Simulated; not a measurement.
# MgS (F-43m): H_i (4-fold void), q = −1

Wanted: the geometry of H_i (4-fold void) at charge −1 in MgS (F-43m), and the states that it brings. We take a cell of 72 host atoms with 1 H put in.

Calculated with an electronic-structure code; plane-wave PAW DFT, PBEsol; relaxation and single points of a defect supercell at fixed charge in a uniform background.

### 1. Starting point

The cell holds 73 atoms: 36 Mg, 36 S and 1 H. Cell: a = 11.989 Å, b = 11.989 Å, c = 15.985 Å, α = 60.0°, β = 60.0°, γ = 60.0°. It derives from MgS (space group F-43m). Nearest the centre at fractional (0.250, 0.250, 0.688): H73 at 0.00 Å, Mg37 at 2.45 Å, Mg39 at 2.45 Å, Mg15 at 2.45 Å, Mg31 at 2.45 Å, S30 at 2.83 Å, S14 at 2.83 Å, S8 at 2.83 Å. The cell carries charge −1.

As a file:

```xyz
73
Lattice="0.0000 8.4773 8.4773 8.4773 0.0000 8.4773 11.3031 11.3031 0.0000" Properties=species:S:1:pos:R:3 pbc="T T T"
Mg    0.0000    0.0000    0.0000
S     1.4129    1.4129    1.4129
Mg    2.8258    2.8258    0.0000
S     4.2386    4.2386    1.4129
Mg    5.6515    5.6515    0.0000
S     7.0644    7.0644    1.4129
Mg    8.4773    8.4773    0.0000
S     9.8902    9.8902    1.4129
Mg    2.8258    0.0000    2.8258
S     4.2386    1.4129    4.2386
Mg    5.6515    2.8258    2.8258
S     7.0644    4.2386    4.2386
Mg    8.4773    5.6515    2.8258
S     9.8902    7.0644    4.2386
Mg   11.3031    8.4773    2.8258
S    12.7159    9.8902    4.2386
Mg    5.6515    0.0000    5.6515
S     7.0644    1.4129    7.0644
Mg    8.4773    2.8258    5.6515
S     9.8902    4.2386    7.0644
Mg   11.3031    5.6515    5.6515
S    12.7159    7.0644    7.0644
Mg   14.1288    8.4773    5.6515
S    15.5417    9.8902    7.0644
Mg    0.0000    2.8258    2.8258
S     1.4129    4.2386    4.2386
Mg    2.8258    5.6515    2.8258
S     4.2386    7.0644    4.2386
Mg    5.6515    8.4773    2.8258
S     7.0644    9.8902    4.2386
Mg    8.4773   11.3031    2.8258
S     9.8902   12.7159    4.2386
Mg    2.8258    2.8258    5.6515
S     4.2386    4.2386    7.0644
Mg    5.6515    5.6515    5.6515
S     7.0644    7.0644    7.0644
Mg    8.4773    8.4773    5.6515
S     9.8902    9.8902    7.0644
Mg   11.3031   11.3031    5.6515
S    12.7159   12.7159    7.0644
Mg    5.6515    2.8258    8.4773
S     7.0644    4.2386    9.8902
Mg    8.4773    5.6515    8.4773
S     9.8902    7.0644    9.8902
Mg   11.3031    8.4773    8.4773
S    12.7159    9.8902    9.8902
Mg   14.1288   11.3031    8.4773
S    15.5417   12.7159    9.8902
Mg    0.0000    5.6515    5.6515
S     1.4129    7.0644    7.0644
Mg    2.8258    8.4773    5.6515
S     4.2386    9.8902    7.0644
Mg    5.6515   11.3031    5.6515
S     7.0644   12.7159    7.0644
Mg    8.4773   14.1288    5.6515
S     9.8902   15.5417    7.0644
Mg    2.8258    5.6515    8.4773
S     4.2386    7.0644    9.8902
Mg    5.6515    8.4773    8.4773
S     7.0644    9.8902    9.8902
Mg    8.4773   11.3031    8.4773
S     9.8902   12.7159    9.8902
Mg   11.3031   14.1288    8.4773
S    12.7159   15.5417    9.8902
Mg    5.6515    5.6515   11.3031
S     7.0644    7.0644   12.7159
Mg    8.4773    8.4773   11.3031
S     9.8902    9.8902   12.7159
Mg   11.3031   11.3031   11.3031
S    12.7159   12.7159   12.7159
Mg   14.1288   14.1288   11.3031
S    15.5417   15.5417   12.7159
H     9.8902    9.8902    4.2386
```

The host's dielectric constants go in as inputs: 4.14 for the electrons alone, 6.69 with the ions, computed on the host (DFPT, PBEsol).

The cell's shortest repeat is 12.0 Å.

### 2. Geometry, PBEsol

Each atom starts 0.03 Å or so off its site in a random direction: a symmetric start keeps its symmetry, and would miss off-centre moves and Jahn–Teller distortions. Forces are taken at one point at (¼, ¼, ¼). The cell holds 1 electron more than the neutral one, with a uniform background that keeps it neutral on the whole.

qm1.relax/input.yaml

```yaml
crystal:
  lattice:
    - [0.0, 2.8257662, 2.8257662]
    - [2.8257662, 0.0, 2.8257662]
    - [2.8257662, 2.8257662, 0.0]
  atoms:
    - { symbol: Mg, position: [0.0, 0.0, 0.0] }
    - { symbol: S, position: [0.25, 0.25, 0.25] }
  supercell: [3, 3, 4]
  defects: [{ interstitial: { symbol: H, position: [0.25, 0.25, 0.6875] } }]
total_charge: -1
basis:
  ecutwfc: 420
  xc_grid: 2
hamiltonian:
  xc: pbesol
kpoints:
  mp_grid: { grid: [1, 1, 1], shift: [0.25, 0.25, 0.25] }
scf:
  occupations: { method: fixed }
  max_iter: 60
output:
  forces: true
  charged_corrections: { epsilon: 4.14, static_epsilon: 6.69 }
relax:
  f_tol: 0.03
  max_steps: 80
  random_displacement: { amplitude: 0.03, seed: 612 }
checkpoint:
  write: "../qm1.relax.run"
  compress: false
  write_wavefunctions: true
  write_every: 100000
```

Run with:

```sh
dft run input.yaml --threads 4 --pin off --max-ram 6594MiB --backend cpu --events-out ev --progress --plain --runs-dir out
```

Numbers of over 12 decimals in the logs are rounded to 6 here.

Output:

```text
[... repeated set-up lines and file paths are left out, and long positions are rounded to six places ...]
Engine: dft, aarch64-unknown-linux-gnu
Pseudopotentials: kind: paw
Pseudopotential: Mg, paw, valence charge 10, recommended cutoff 420 eV (normal), Mg.paw
Pseudopotential: S, paw, valence charge 6, recommended cutoff 420 eV (normal), S.paw
Pseudopotential: H, paw, valence charge 1, recommended cutoff 420 eV (normal), H.paw
Functional definition: PBEsol
  exchange = pbesol_x
  correlation = pbesol_c
Crystal: 73 atoms, lattice volume = 1624.580 Å³
Basis set: ecut = 420 eV, 31637 PW (Γ), exchange–correlation on 162×162×216 points (8 copies of the dense FFT grid, shifted against one another)
Bands: 362, of which v1, the nominal top of the filled ones, is band 289 counted from 1 (288 counted from 0)
Symmetry: 1 space group operations
k-points: 1
Non-local potential: Mg, projectors of the file, l = 0: 3, l = 1: 2, l = 2: 1
Non-local potential: S, projectors of the file, l = 0: 2, l = 1: 2, l = 2: 2
Non-local potential: H, projectors of the file, l = 0: 2, l = 1: 1
PAW form: soft (Blöchl's): semilocal exchange-correlation on the pseudo side does not see the compensation charge
PAW frozen core: Mg, regenerated for the run's functional, and the local potential with it (the file was generated under x = pbe(κ = 0.804, μ = 0.219515), c = pbe(β = 0.066725))
PAW frozen core: S, regenerated for the run's functional, and the local potential with it (the file was generated under x = pbe(κ = 0.804, μ = 0.219515), c = pbe(β = 0.066725))
PAW one-centre angular grid: Mg, 110 points (default); XC on 64 Gauss nodes
PAW one-centre angular grid: S, 110 points (default); XC on 64 Gauss nodes
PAW one-centre angular grid: H, 110 points (default); XC on 64 Gauss nodes
Initial density: superposition of atomic densities (neutral atoms scaled as one to the charged cell's electrons: chi_scale 0, normalization atom), corrected by the library's trained network
Initial wavefunctions: pseudopotential atomic-orbital guess
Functional: x = pbesol(κ = 0.804, μ = 0.123457), c = pbesol(β = 0.046)
SCF iter   1: F=—  HF=-100799.260070 eV  |F-HF|=—  |Δ(HF+E_count)|=         —  Δρ=6.05e-3  dr2=8.07e-1  ethr=1.77e-3  ⟨swp⟩=5.0  Hψ=1017  notcnv=0  defer=70
preconditioner: auto → Resta (q_TF=auto, 2.297 Å⁻¹)  ε∞=3.6  [insulator: Δε(μ)=1.660 eV  Ē_g=9.725 eV  n_scr=338 (ndim 8)  ℏωp=15.7 eV  f_vac=0.018  ε∞_Penn≈3.6]
SCF iter   2: F=—  HF=-100799.013303 eV  |F-HF|=—  |Δ(HF+E_count)|=   2.47e-1  Δρ=2.54e-3  dr2=1.63e-1  ethr=1.40e-4  ⟨swp⟩=3.0  Hψ=645  notcnv=0  defer=71
SCF iter   3: F=—  HF=-100798.965102 eV  |F-HF|=—  |Δ(HF+E_count)|=   4.82e-2  Δρ=6.93e-4  dr2=1.05e-2  ethr=2.83e-5  ⟨swp⟩=3.0  Hψ=411  notcnv=0  defer=71
SCF iter   4: F=—  HF=-100798.964792 eV  |F-HF|=—  |Δ(HF+E_count)|=   3.09e-4  Δρ=1.52e-4  dr2=5.60e-4  ethr=1.82e-6  ⟨swp⟩=3.0  Hψ=588  notcnv=0  defer=71
SCF iter   5: F=—  HF=-100798.964899 eV  |F-HF|=—  |Δ(HF+E_count)|=   1.07e-4  Δρ=4.56e-5  dr2=3.65e-5  ethr=9.68e-8  ⟨swp⟩=2.0  Hψ=409  notcnv=0  defer=71
SCF iter   6: F=-100798.964951 eV  HF=-100798.964950 eV  |F-HF|=9.03e-7  |Δ(HF+E_count)|=   5.07e-5  Δρ=1.05e-5  dr2=2.23e-6  ethr=3.89e-9  ⟨swp⟩=4.0  Hψ=943  notcnv=0
SCF 1 converged in 6 iterations: F = -100798.964951 eV  dr2 = 2.23e-6
  greatest PAW one-centre occupation: 1.000 electrons in one spin orbital (limit 2), on the Mg atom at site 58 (counted from 0), in its partial waves of l = 0
relax step   1: F+E_penalty+E_count = -100798.96495063 eV  Δ(F+E_penalty+E_count) = +0.000e0 eV  max|allowed force component| = 9.017e-1 eV/Å  Δτ_max = 0.0000 Å  (6 SCF iters, dr2 threshold 2.25e-5 eV, accepted)
[... the SCF cycles and remarks between the steps are left out from here to the last step ...]
relax step   2: F+E_penalty+E_count = -100800.10557088 eV  Δ(F+E_penalty+E_count) = -1.141e0 eV  max|allowed force component| = 4.803e-1 eV/Å  Δτ_max = 0.1976 Å  (5 SCF iters, dr2 threshold 5.08e-5 eV, accepted)
relax step   3: F+E_penalty+E_count = -100800.34341618 eV  Δ(F+E_penalty+E_count) = -2.378e-1 eV  max|allowed force component| = 8.870e-2 eV/Å  Δτ_max = 0.1322 Å  (5 SCF iters, dr2 threshold 1.44e-5 eV, accepted)
relax step   4: F+E_penalty+E_count = -100800.35151110 eV  Δ(F+E_penalty+E_count) = -8.095e-3 eV  max|allowed force component| = 3.332e-2 eV/Å  Δτ_max = 0.0235 Å  (6 SCF iters, accepted)
SCF iter   1: F=—  HF=-100800.353214 eV  |F-HF|=—  |Δ(HF+E_count)|=         —  Δρ=2.50e-4  dr2=9.15e-4  ethr=1.67e-6  ⟨swp⟩=5.0  Hψ=651  notcnv=0  defer=71
SCF iter   2: F=—  HF=-100800.353131 eV  |F-HF|=—  |Δ(HF+E_count)|=   8.32e-5  Δρ=1.36e-4  dr2=2.50e-4  ethr=1.58e-7  ⟨swp⟩=2.0  Hψ=389  notcnv=0  defer=71
SCF iter   3: F=—  HF=-100800.353111 eV  |F-HF|=—  |Δ(HF+E_count)|=   1.95e-5  Δρ=1.95e-5  dr2=1.03e-5  ethr=4.33e-8  ⟨swp⟩=2.0  Hψ=451  notcnv=0  defer=68
SCF iter   4: F=—  HF=-100800.352944 eV  |F-HF|=—  |Δ(HF+E_count)|=   1.67e-4  Δρ=5.61e-6  dr2=9.90e-7  ethr=1.78e-9  ⟨swp⟩=2.0  Hψ=449  notcnv=0  defer=68
SCF iter   5: F=-100800.352944 eV  HF=-100800.352944 eV  |F-HF|=5.50e-9  |Δ(HF+E_count)|=   1.92e-7  Δρ=1.35e-6  dr2=5.27e-8  ethr=1.73e-11  ⟨swp⟩=3.0  Hψ=1166  notcnv=0
SCF 5 converged in 5 iterations: F = -100800.352944 eV  dr2 = 5.27e-8
relax step   5: F+E_penalty+E_count = -100800.35294445 eV  Δ(F+E_penalty+E_count) = -1.433e-3 eV  max|allowed force component| = 9.800e-3 eV/Å  Δτ_max = 0.0079 Å  (5 SCF iters, accepted)
NSCF: frozen V_eff on 1 k-points
the band table was solved once a step of the walk had ended and its energy, with any forces and stress, was formed, with the checks that follow a solve (1554 applications of the Hamiltonian). They found nothing against the state; [...]
SCF converged after 5 iterations
Free energy (F): -100800.352944 eV
Harris-Foulkes:  -100800.352944 eV  (|F-HF|=5.50e-9)
Internal energy: -100800.352944 eV  (E = F + TS)
E sigma→0 (E₀):  -100800.352944 eV
Fermi energy:    3.805815 eV
--- Per-component energies (eV) ---
  E_band       = -13255.832020
  E_kinetic    = 6643.250405
  E_local      = -67751.212206  (includes V_loc(G=0)·N_el)
  E_nonlocal   = 4482.000459
  E_hartree    = 24525.272892
  E_xc         = -4538.524176
  E_vxc        = -4544.165673  (∫ρ·V_xc dr)
  E_paw        = -31153.796455  (= ΣΔE_a)
  E_vpaw       = -1136.244784  (= ΣTr[D̂ρ^β])
  E_aug_tail   = -0.001233  (compensation charges beyond the density's cutoff)
  E_ewald      = -33011.691847
  E_core_change = 4.349217  (= ΣΔE_core)
  E_smearing   = -0.000000  (= −TS)
  E_closure    = -0.000000  (closes the sum)
  E_deformation_potential = -10.551093  (in the stress; not in F)
  Σ components = -100800.352944   (vs F -100800.352944, Δ=0.00e0)
--- Forces (eV/Å), atoms counted from 1 ---
  atom   1  Mg     0.00297225     0.00477915    -0.00610057
  atom   2  S     -0.00287665    -0.00478840     0.00223786
  [... 11 atoms left out ...]
  atom  14  S      0.00180759     0.00441492     0.00377919
  atom  15  Mg     0.00187092    -0.00778702    -0.00876307
  atom  16  S      0.00138611    -0.00069629    -0.00000644
  [... 13 atoms left out ...]
  atom  30  S      0.00106790     0.00232432     0.00174785
  atom  31  Mg    -0.00671980     0.00526459    -0.00928899
  atom  32  S      0.00016972    -0.00183293    -0.00101579
  [... 4 atoms left out ...]
  atom  37  Mg    -0.00403329    -0.00504991     0.00742849
  atom  38  S      0.00025955    -0.00126293    -0.00979962
  atom  39  Mg     0.00179146     0.00501589     0.00897524
  [... 33 atoms left out ...]
  atom  73  H      0.00209932    -0.00040615    -0.00323735
  max |Σ_I F_I| component: 1.48e-5 eV/Å
--- Charged-cell corrections in eV (Makov–Payne, q = -1.000 e, ε = 6.690) ---
  F (periodic)     = -100800.352944  (uncorrected; the corrections below are reported, never added to it)
  E_corr1          = +0.260208  (monopole, q²α_M/2εL)
  F Makov-Payne    = -100800.092736  (F + E_corr1; no measured alignment; for a localised charge, not one spread in a band: unchecked)
  no potential alignment in this run, which stands beside a crystal: run the host's input off dft write-host-input, and read the two finished runs by dft place-levels (neither reads a slab, a wire or a sheet, whose cell leaves a vacuum)
--- Band table (eV) ---
  k-point 0: bands = ["-70.4107", "-70.3821", "-70.3745", "-70.3736", [... 354 left out ...] "10.6229", "10.7098", "10.7527", "10.8101"]
--- Relaxed structure (5 steps of the walk, 5 accepted, 0 SCFs on fresh bases) ---
  F+E_penalty+E_count = -100800.35294445 eV   max|allowed force component| = 9.800e-3 eV/Å
  atoms:
    - { symbol: Mg, position: [-0.002618, -0.003106, 0.004073] }
    - { symbol: S, position: [0.083568, 0.083036, 0.062904] }
    [... 11 atoms left out ...]
    - { symbol: S, position: [0.075372, 0.423924, 0.557925] }
    - { symbol: Mg, position: [0.030406, 0.322395, 0.743244] }
    - { symbol: S, position: [0.075076, 0.422620, 0.819803] }
    [... 13 atoms left out ...]
    - { symbol: S, position: [0.424383, 0.074999, 0.557869] }
    - { symbol: Mg, position: [0.322869, 0.030026, 0.743179] }
    - { symbol: S, position: [0.423146, 0.074596, 0.819803] }
    [... 4 atoms left out ...]
    - { symbol: Mg, position: [0.321153, 0.320731, 0.527706] }
    - { symbol: S, position: [0.424566, 0.424099, 0.557062] }
    - { symbol: Mg, position: [0.322527, 0.322079, 0.742811] }
    [... 33 atoms left out ...]
    - { symbol: H, position: [0.249973, 0.249403, 0.688483] }
```

The job ended after 1.7 min (4 threads of Arm Neoverse V2, shared host; peak memory 3.2 GiB).

Relaxation path:

```tsv
step	energy less that of the first step (eV)	largest force component (eV/Å)
1	0.0000	0.9017
2	-1.1406	0.4803
3	-1.3785	0.0887
4	-1.3866	0.0333
5	-1.3880	0.0098
```

The atoms that moved most (Å, from the sites as typed, ahead of the random displacement, the mean shift of all atoms taken out):

```tsv
atom	dx	dy	dz	length
Mg37	0.205	0.205	-0.207	0.356
Mg39	-0.178	-0.178	-0.184	0.311
Mg31	0.176	-0.171	0.169	0.298
Mg15	-0.170	0.177	0.168	0.297
S36	0.093	0.093	-0.116	0.176
S8	0.010	0.011	-0.133	0.134
S32	0.008	0.133	-0.016	0.134
S16	0.132	0.008	-0.016	0.133
```

The largest force component ends at 0.0098 eV/Å, within the tolerance of 0.03 eV/Å. The energy fell by 1.39 eV, counted from the randomly displaced start.

Neighbours of H73 at the end:

```tsv
atom	distance (Å)
Mg37	2.098
Mg39	2.131
Mg31	2.147
Mg15	2.149
S32	2.952
S16	2.953
S30	2.955
S14	2.956
S8	2.957
S38	2.961
```

[end of part 1 of 2]

[Logs are printed without paths, hosts, clocks, repeated set-up lines and the standing remarks that a program may print on its own settings, such as how far it seeks lower states.]

[Hosts, paths, dates, database ids (printed as entryN), source tags and the programs' standing remarks are cut or masked in the printed files.]

[A defect's name tells the site on which it was built; relaxed atoms can leave that site.]

[For some hosts the program warned that the k-mesh of the response run may be too coarse for force constants and the static dielectric constant; such warnings are not shown here.]
